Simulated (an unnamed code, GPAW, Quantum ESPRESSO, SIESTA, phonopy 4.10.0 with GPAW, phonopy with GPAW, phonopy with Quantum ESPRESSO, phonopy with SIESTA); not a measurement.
The system is MnO (Manganosite), space group Fm-3m.

```cif
data_structure
_symmetry_space_group_name_H-M 'P 1'
_symmetry_Int_Tables_number 1
_cell_length_a 3.1503
_cell_length_b 3.1503
_cell_length_c 3.1503
_cell_angle_alpha 60.000
_cell_angle_beta 60.000
_cell_angle_gamma 60.000
_cell_volume 22.11
loop_
_atom_site_label
_atom_site_type_symbol
_atom_site_fract_x
_atom_site_fract_y
_atom_site_fract_z
_atom_site_occupancy
Mn1 Mn 0.00000 0.00000 0.00000 1
O2 O 0.50000 0.50000 0.50000 1
```

Level of theory: DFT PBE, scalar-relativistic, plane waves, GPAW PAW setups, collinear spin, in phonopy 4.10.0 with GPAW 26.7.0. Settings: cutoff 650 eV, smearing width 0.1 eV, 16×16×16 k-mesh, own relaxed cell on, 1×1×1 supercell, displacement 0.02 Å, n displaced cells 2, starting moments 4.92 0.29 μB.

No LO-TO term; unit eigenvectors of the mass-weighted matrix.

What does the calculation give for the vibrational modes at Γ?

2 atoms give 6 modes, of which three are translations at zero and 3 are optical. In the optical mode the centre of mass rests, so O takes the share M(Mn)/(M(O) + M(Mn)) = 77 % of the kinetic energy. The highest mode in this list at Γ lies at 288.2 cm⁻¹.

Modes at Γ, with each element's share of the kinetic energy:

| mode | frequency (cm⁻¹) | Mn % | O % |
| --- | --- | --- | --- |
| 1 | 0.0 | 77 | 23 |
| 2 | 0.0 | 77 | 23 |
| 3 | 0.0 | 77 | 23 |
| 4 | 288.2 | 23 | 77 |
| 5 | 288.2 | 23 | 77 |
| 6 | 288.2 | 23 | 77 |

Displacements in mode 5 (288.2 cm⁻¹), the largest set to 1:
```
Mn1  0.08  0.02 -0.29
O2  -0.26 -0.07  1.00
```

The run (GPAW, forces on displaced supercells, PBE, spin-polarised, MnO, 2 atoms, k-mesh 16×16×16, supercell 1×1×1) took 2.4 min on 4 MPI ranks of Arm Neoverse V2, shared host.

[Host names and launcher messages were left out of these logs when they were recorded.]

[Logs are printed without paths, hosts, clocks, repeated set-up lines and the standing remarks that a program may print on its own settings, such as how far it seeks lower states.]

[Hosts, paths, dates, database ids (printed as entryN), source tags and the programs' standing remarks are cut or masked in the printed files.]

[This study's Quantum ESPRESSO runs used version 7.5.]
